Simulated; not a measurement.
# Bands by layer and vacuum level of monolayer InSe, strain -4 %, part 2 of 2

Aim: the bands that angle-resolved photoemission would see on monolayer InSe, strain -4 %, and the vacuum level. Spin–orbit coupling is left out of the bands unless a step names it.

DFT, PBEsol, plane-wave PAW, scalar-relativistic; PAW set soft_1.

So far, gap on the k-mesh (eV): step 3 (relaxing the atoms) 2.10.

The database entry behind the starting cell differs from later determinations by our own check (c about 1.5 % long), so it need not match the best structure at ambient conditions.

**4. Layer-resolved bands, DOS and potential (continued)**

A(k,E), total over k along the path and E. Zero: valence-band maximum.

Ten even steps from '_' (0.08 eV⁻¹) to '@' (4.46 eV⁻¹), each cell a mean:
```
::::::......::----::--......::------------::....--==--::::::
..........::::..::==..______..::..__..::--------------......
----::::::..::::::..::..__..::::::..______........__..::::--
::::----======--::..__..::..____::==--....__________..::::::
....::--::..____..::::______..::....--------::::::----::....
::::..______________..::::::..________..::--------::....::::
________________________..__________________________________
____________________________________________________________
______________________......________________________________
____________....::--++%%@@%%++--::::....____________________
____..::::::::--**##%%##++##%%##****++==--::..______________
------......--==--==--..__..::==::::--==++******++==--------
==------==++==--==::__________..==::....::--==++****========
::----==++==----..______________..----::::::....::--==----::
::--==++--::::..__________________..::::..::::::::::------::
==--::________......................__........______..::--==
..________..::::..................::::..__________________..
..__....::::__________________________::::________________..
::::::::..______________________________..::::::::::::::::::
::::::::::::::::::....______......::::::::::::::::::::::::::
__________________....::::::......________............______
____________________________________________________________
```
Columns: k along the path (Å⁻¹) from 0 to 2.58; rows upwards: E (eV) from -6.64 to 5.16.

A(k,E), top over k along the path and E. Zero: valence-band maximum.

Ten even steps from '0' (0.02 eV⁻¹) to '9' (2.10 eV⁻¹), each cell a mean:
```
111100122111001222222211232111
100001101310001100112233321001
111111111021012110000011100111
112222221001210012210000001111
001110000110001211222211222100
110000000012221000001122210011
000000000000000000000000000000
000000000000000000000000000000
000000000001110000000000000000
000000111348985321100000000000
000111135687568665432110000000
222101343431012422345555422222
332235434200000142112344554333
223453331000000013222111134322
234432210000000001221111122332
332000001111111111011100000133
000001221111111111210000000000
001122000000000000021000000000
222110000000000000001222222222
222111110000000001111111112222
000000000000000000000011111000
000000000000000000000000000000
```
Columns: k along the path (Å⁻¹) from 0 to 2.58; rows upwards: E (eV) from -6.64 to 5.16.

A(k,E), middle over k along the path and E. Zero: valence-band maximum.

Ten even steps from '_' (0.02 eV⁻¹) to '@' (0.91 eV⁻¹), each cell a mean:
```
--====::....==++----++::....====--========--::::++%%======--
----::::==**++::==++..______..::......--==========++##==----
%%%%####**====**==....______..::==..____....::::....::**##%%
++++++**%%@@@@++--..____..______--##==::..________..::==++++
----**##++::......::..______..::::::++**++==----==**##++----
##**==..____________..........________::==++**##**====++**##
..__________________________________________....________....
____________________________________________________________
____________________________________________________________
__________..::::::::::::::::::::::::::..____________________
__..::--==----------==------==--------====::....____....____
****++::............__________..____..::--++****************
++==::::::--::....______________....__....::--============++
::--==----::....__________________................::------::
....--==--::..______________________..::::--========--::....
::::..__________..................____..::::..........::::::
____________..........................______________________
________....__________________________....__________________
................____________________........................
------====++****++==--::::::--==++****++==--::::::::--------
____________....::==++********++--::........::::::::......__
____________________________________________________________
```
Columns: k along the path (Å⁻¹) from 0 to 2.58; rows upwards: E (eV) from -6.64 to 5.16.

Peaks of A(k,E) at the labelled points: for each region the eleven nearest the zero at most, each over 6 % of that point's highest, and the highest may be left out; weight and spread sum the levels within three half widths or 0.3 eV, so near peaks share levels. Peaks of the spectral function, the first 40 of 68 rows:

```tsv
point	weight on	E (eV)	A (1/eV)	weight near the peak	rms spread of levels (eV)
K	total	-5.4	1.746	1	0
K	total	-4.7	1.778	1	0
K	total	-3.22	2.122	2	0.174
K	total	-2.92	2.146	2	0.174
K	total	-1.84	2.063	2	0.244
K	total	-1.3	2.81	3	0.287
K	total	2.3	1.707	1	0
K	total	3.32	1.855	2	0.304
K	total	3.92	1.874	1	0
K	total	4.76	1.738	1	0
K	top	-5.4	0.624	0.349	0
K	top	-4.7	0.795	0.456	0
K	top	-3.22	0.905	0.879	0.174
K	top	-2.92	0.956	0.879	0.174
K	top	-1.86	0.794	0.83	0.243
K	top	-1.36	1.01	1.053	0.276
K	top	2.3	0.382	0.217	0
K	top	3.32	0.591	0.534	0.294
K	top	3.92	0.412	0.2	0
K	top	4.76	0.58	0.34	0
K	middle	-5.42	0.498	0.302	0
K	middle	-4.72	0.19	0.088	0
K	middle	-3.22	0.312	0.241	0.165
K	middle	-1.84	0.476	0.34	0.23
K	middle	-1.2	1.017	0.667	0.073
K	middle	2.3	0.943	0.566	0
K	middle	3.32	0.672	0.932	0.291
K	middle	3.92	1.049	0.599	0
K	middle	4.76	0.578	0.319	0
Γ	total	-5.78	1.617	1	0
Γ	total	-3.38	1.638	1	0
Γ	total	-0.04	6.679	5	0.129
Γ	total	2.1	1.723	1	0
Γ	total	3.42	1.717	1	0
Γ	top	-5.78	0.315	0.191	0
Γ	top	-3.38	0.65	0.397	0
Γ	top	-0.04	3.156	2.296	0.12
Γ	top	2.1	0.718	0.416	0
Γ	top	3.42	0.757	0.447	0
Γ	middle	-5.78	0.986	0.617	0
```

The DOS has structure finer than the step of the table below, so its rows give means over 1 eV, whole bins alone (the curve runs from -16.0 to 6.18 eV). Peaks (eV: height): total -13.6: 33.8, -5.4: 5.66, -1.9: 5.20, 5.0: 5.32; Se 4p -2.7: 2.48, -1.9: 3.88, -1.5: 3.55, -0.3: 3.18; In 5p -2.7: 1.57, 4.4: 1.65, 5.0: 2.93, 5.7: 1.95; Se 4s -14.0: 1.51, -11.3: 3.30; In 5s -5.4: 2.90, -4.7: 0.750, 3.3: 1.82.

The DOS by E, zero at the valence-band maximum; means over each step; values in states/eV/cell:

```tsv
E (eV)	total	Se 4p	In 5p	Se 4s	In 5s	In 4d
-15	5.0e-4	0	6.5e-6	7.0e-5	0	4.2e-4
-14	14.9	0.0747	0.0971	0.519	0.0291	14.2
-13	5.34	0.0169	0.0403	0.179	0.0518	5.05
-12	1.87	0.0244	0.275	1.14	0.137	0.291
-11	1.86	0.00753	0.234	1.26	0.0365	0.323
-10	0	0	0	0	0	0
-9	0	0	0	0	0	0
-8	0	0	0	0	0	0
-7	0	0	0	0	0	0
-6	0.816	0.235	0.122	0.0464	0.404	0.00400
-5	2.09	0.797	0.269	0.105	0.891	0.0105
-4	0.806	0.405	0.0568	0.0781	0.255	0.00481
-3	1.91	1.08	0.590	0.0647	0.148	0.0104
-2	3.15	2.34	0.636	0.0493	0.0706	0.0266
-1	3.67	2.65	0.789	0.0308	0.146	0.0296
0	1.57	1.19	0.262	0.00948	0.0672	0.0116
1	0	0	0	0	0	0
2	0.586	0.213	0.255	0.0303	0.0527	0.00404
3	2.94	1.06	0.636	0.0883	1.02	0.00911
4	1.53	0.261	0.918	0.0915	0.101	0.00421
5	3.18	0.544	1.79	0.106	0.172	0.00518
```

Simulated valence spectra by photon energy, shown to 13 eV, since a deeper line would dwarf them at some energies; the 100 % can be that line's tail at the edge; this run's widths, added to any smearing of the DOS itself: Gaussian 0.3 eV, Lorentzian 0.2 eV. The intensity by binding energy, zero at the valence-band maximum; values in % of the maximum within 13 eV:

```tsv
binding energy (eV)	21.2 eV	60 eV	1486.7 eV	8047.8 eV	9251.7 eV
-1.0	2.03	0.165	0.688	0.765	0.713
-0.5	4.70	0.251	1.43	1.61	1.50
0.0	34.7	1.13	9.65	10.8	10.0
0.5	75.8	2.40	21.4	25.1	23.3
1.0	85.7	2.79	24.6	29.2	27.2
1.5	99.8	3.16	27.7	30.7	28.4
2.0	86.6	2.84	24.6	28.5	26.5
2.5	48.1	1.66	14.3	17.6	16.4
3.0	35.2	1.30	11.1	15.3	14.5
3.5	19.3	1.15	8.39	16.0	15.9
4.0	14.3	0.929	6.45	12.6	12.5
4.5	22.5	1.22	9.46	18.2	18.1
5.0	20.2	1.29	9.61	20.2	20.3
5.5	30.3	2.62	19.9	50.1	51.0
6.0	5.01	0.724	3.45	7.81	7.90
6.5	1.27	0.515	1.13	1.81	1.80
7.0	0.722	0.550	0.892	1.10	1.07
7.5	0.498	0.628	0.876	0.906	0.870
8.0	0.375	0.739	0.950	0.884	0.840
8.5	0.297	0.893	1.10	0.970	0.917
9.0	0.244	1.11	1.34	1.18	1.11
9.5	0.204	1.44	1.74	1.60	1.52
10.0	0.175	1.98	2.49	2.54	2.44
10.5	-	3.25	4.58	5.89	5.76
11.0	-	13.9	26.2	48.1	48.1
11.5	-	24.7	48.2	90.4	90.3
12.0	-	19.2	32.4	53.5	53.1
12.5	-	24.3	32.4	38.7	37.7
```

Maxima picked by a test of local sharpness, so broad peaks and shoulders can be missing; peaks within 0.45 eV of a curve's cut are left out. Valence peaks, by row:

```tsv
photon energy (eV)	binding energy (eV)	height (% of the maximum within 13 eV)	main shell	its share (%)
21.2	5.443	31.3	Se 4p	92.7
21.2	4.743	27.27	Se 4p	95.5
21.2	2.693	55.48	Se 4p	91.06
21.2	1.793	99.72	Se 4p	95.96
21.2	1.443	100	Se 4p	96.18
21.2	0.3927	76.83	Se 4p	95.89
60	13.64	714.5	In 4d	99.93
60	11.34	26.42	In 4d	85.82
1487	13.64	702.6	In 4d	99.35
1487	11.34	52.47	Se 4s	54.24
1487	5.443	20.7	In 5s	43.57
1487	4.743	11.28	Se 4p	56.36
1487	3.443	8.567	Se 4p	55.25
1487	2.693	16.8	Se 4p	73.38
1487	1.793	28.03	Se 4p	83.3
1487	0.4427	21.61	Se 4p	82.94
8048	13.64	289.1	In 4d	95.76
8048	11.34	100	Se 4s	86.78
8048	5.443	52.1	In 5s	66.7
8048	4.743	21.8	In 5s	56.77
8048	3.493	16.15	In 5s	41.28
8048	2.743	21.83	Se 4p	54.23
8048	1.843	31.91	Se 4p	70.29
9252	13.64	241.4	In 4d	94.87
9252	11.34	100	Se 4s	88.34
9252	5.443	52.96	In 5s	68.56
9252	4.743	21.69	In 5s	59.61
9252	3.493	16.03	In 5s	43.46
9252	2.743	20.54	Se 4p	51.94
9252	1.843	29.57	Se 4p	68.36
9252	1.193	28.76	Se 4p	67.55
```

From the valence-band maximum. Table of planar mean, electrostatic potential by z:

```tsv
z (Å)	planar mean, electrostatic potential (eV)
0.0	6.01
0.5	6.01
1.0	6.01
1.5	6.01
2.0	6.01
2.5	6.01
3.0	6.01
3.5	6.01
4.0	6.01
4.5	6.01
5.0	5.98
5.5	5.89
6.0	5.46
6.5	3.48
7.0	-0.315
7.5	-1.17
8.0	-4.87
8.5	-6.71
9.0	-6.40
9.5	-1.85
10.0	2.65
10.5	1.99
11.0	-3.56
11.5	-6.85
12.0	-6.44
12.5	-3.65
13.0	-0.774
13.5	0.338
14.0	4.40
14.5	5.65
15.0	5.93
15.5	5.99
16.0	6.01
16.5	6.01
17.0	6.01
17.5	6.01
18.0	6.01
18.5	6.01
19.0	6.01
19.5	6.01
20.0	6.01
```

Shapes are the site's partial DOS without matrix elements, which overweights lines from ligand s bands. Intensity against emission energy less the core level's binding energy, zero at the valence-band maximum; read off at these points; values in % of the unpolarised maximum:

```tsv
emission energy less the core level's binding energy (eV)	Se K-beta valence	Se K-beta valence, E along x	Se K-beta valence, E along y	Se K-beta valence, E along z	Se L3-N1
-16.0	1.53	1.50	1.50	1.59	3.79
-15.0	2.17	2.09	2.09	2.32	9.84
-14.0	3.19	3.15	3.15	3.29	33.9
-13.0	3.35	3.46	3.46	3.14	31.3
-12.0	3.37	3.55	3.55	3.00	77.8
-11.0	3.56	3.74	3.74	3.19	72.6
-10.0	4.11	4.27	4.27	3.79	15.1
-9.0	5.36	5.59	5.59	4.89	5.91
-8.0	7.74	8.19	8.19	6.83	3.42
-7.0	12.7	13.7	13.7	10.6	2.84
-6.0	23.4	26.1	26.1	18.1	5.41
-5.0	36.1	40.5	40.5	27.3	7.21
-4.0	45.7	46.8	46.8	43.4	6.46
-3.0	66.0	62.6	62.6	73.0	5.34
-2.0	93.5	86.1	86.1	108	4.45
-1.6	99.4	92.3	92.3	114	4.18
-1.4	99.9	93.6	93.6	113	3.81
-1.3	99.5	93.7	93.7	111	3.61
-1.0	95.9	91.1	91.1	105	3.05
0.0	63.7	59.2	59.2	72.6	1.48
1.0	30.8	28.5	28.5	35.4	0.663
```

Shapes are the site's partial DOS without matrix elements, which overweights lines from ligand s bands. Emission peaks, by row:

```tsv
line	energy (eV)	height (%)
Se K-beta valence	-1.443	100
Se K-beta valence, E along x	-1.343	93.74
Se K-beta valence, E along y	-1.343	93.74
Se K-beta valence, E along z	-1.593	113.6
Se L3-N1	-13.99	34.04
Se L3-N1	-11.44	100
Se L3-N1	-5.393	8.957
```

The spectra weight each projected shell by its atomic cross section (Dirac–Hartree–Slater) and angular factor, for unpolarised light with the analyser at 90° from the beam. Broadening, on top of any smearing of the DOS itself: a Gaussian of 0.3 eV and a Lorentzian of 0.2 eV plus 0 times the binding energy (full widths), Fermi edge at 300 K. Each atom is damped by exp[−depth/(λ cos θ)], θ = 45° from the normal, λ from the universal curve. Curves are cut 10 eV under the photon energy, above any shell that the free atom's threshold puts out of reach, or at the lower edge of the window: 10.3 eV at 21.2 eV, 16 eV at 60 eV, 16 eV at 1486.7 eV, 16 eV at 8047.8 eV and 16 eV at 9251.7 eV. Dipole terms alone, which is rough above 3 keV; no background, satellites or final-state effects.

Share of each shell in the spectrum's area (%), by photon energy:

```tsv
shell	21.2 eV	60 eV	1486.7 eV	8047.8 eV	9251.7 eV
Se 4s	0.0	0.8	5.8	26.0	29.0
Se 4p	94.9	0.7	8.7	12.5	12.4
In 5s	0.0	0.2	1.7	9.6	11.0
In 5p	5.1	0.1	1.2	3.3	3.5
In 4d	0.0	98.2	82.7	48.6	44.1
```

Regions along c: top from 11.5 to 16.9 Å, middle from 8.9 to 11.5 Å. The top region's edge passes close to a layer, so the weights are only a guide.

States with weight above 0.08 nearest the zero at K of the zone, within the window kept, -5.8 to 5.1 eV (levels that the program groups as degenerate share a row):

```tsv
E (eV)	weight, total	weight, top	weight, middle
-4.71	1.00	0.46	0.09
-3.25	1.00	0.42	0.16
-2.90	1.00	0.46	0.08
-1.87	1.00	0.39	0.23
-1.38	1.00	0.44	0.11
-1.18	1.00	0.22	0.55
2.29	1.00	0.22	0.57
3.31	1.00	0.33	0.33
3.92	1.00	0.20	0.60
4.75	1.00	0.34	0.32
```

States with weight above 0.08 nearest the zero at Γ of the zone, within the window kept, -5.8 to 5.1 eV (levels that the program groups as degenerate share a row):

```tsv
E (eV)	weight, total	weight, top	weight, middle
-5.78	1.00	0.19	0.62
-3.39	1.00	0.40	0.20
-0.35	1.00	0.37	0.26
-0.07	2.00	0.96	0.09
0.00	2.00	0.97	0.06
2.10	1.00	0.42	0.17
3.41	1.00	0.45	0.10
```

States with weight above 0.08 nearest the zero at M of the zone, within the window kept, -5.8 to 5.1 eV (levels that the program groups as degenerate share a row):

```tsv
E (eV)	weight, total	weight, top	weight, middle
-4.98	1.00	0.46	0.09
-2.73	1.00	0.31	0.38
-1.72	1.00	0.43	0.14
-1.29	1.00	0.46	0.09
-1.13	1.00	0.27	0.46
-1.10	1.00	0.47	0.06
2.31	1.00	0.28	0.43
2.51	1.00	0.38	0.25
4.15	1.00	0.38	0.24
4.59	1.00	0.39	0.21
```

The largest force component on a free atom is 0.060 eV/Å. The relaxation held a dispersion term that this run leaves out, so the two needn't agree; the term doesn't enter the levels.

**5. Outcome**

| Property | Result |
| --- | --- |
| ionisation potential | 6.01 eV |
| electron affinity (Kohn–Sham) | 3.91 eV |

The valence top of monolayer InSe, strain -4 % lies 6.01 eV below the vacuum and the lowest empty level 3.91 eV. The gap on the path is direct at Γ. The scalar-relativistic gap is 1.76 eV wider than in the crystal as given, the usual direction, since the bands that disperse along the stacking narrow in few sheets; relaxation of the sheet may add to it. At 21.2 eV the valence spectrum has its highest listed peaks within 9.85 eV at 0.4 eV (Se 4p), 1.4 eV (Se 4p), 1.8 eV (Se 4p), 2.7 eV (Se 4p) and 5.4 eV (Se 4p). At 1486.7 eV the valence spectrum has its highest listed peaks within 13 eV at 1.8 eV (Se 4p) and 11.3 eV (Se 4s), and the deeper In 4d line at 13.6 eV is higher still (without the spin–orbit splitting that a measurement shows). The shell named is the one with most of the intensity, cross sections included, not always the one with most states there. In the main run, from 1486.7 eV towards hard X-rays the Se 4s share grows by 23 points, as its cross section falls more slowly with photon energy than those of the shells it gains on. Semilocal functionals put filled localised shells such as In 4d too near the top of the filled states. Spin–orbit coupling is left out, which matters for the heavy atoms here. The affinity uses the Kohn–Sham gap, which is too small, so the true affinity is lower and the true ionisation potential usually higher.

Run times and hardware (InSe, 4 atoms, cutoff 420 eV), all on 4 threads of Arm Neoverse V2, shared host:

| run | level | k-mesh | wall time |
| --- | --- | --- | --- |
| SCF | PBEsol | 8×8×8 | 7.1 s |
| relaxation of atoms | PBEsol+D3(BJ) | 6×6×1 | 6.2 s |
| SCF, states at listed k-points and DOS | PBEsol | 12×12×1 | 13 s |

[Logs are printed without paths, hosts, clocks, repeated set-up lines and the standing remarks that a program may print on its own settings, such as how far it seeks lower states.]

[Hosts, paths, dates, database ids (printed as entryN), source tags and the programs' standing remarks are cut or masked in the printed files.]

[Maps of the electrostatic potential energy from the program leave out the sawtooth potential of an applied field or a dipole correction, so their vacuum need not be flat; work functions include it.]
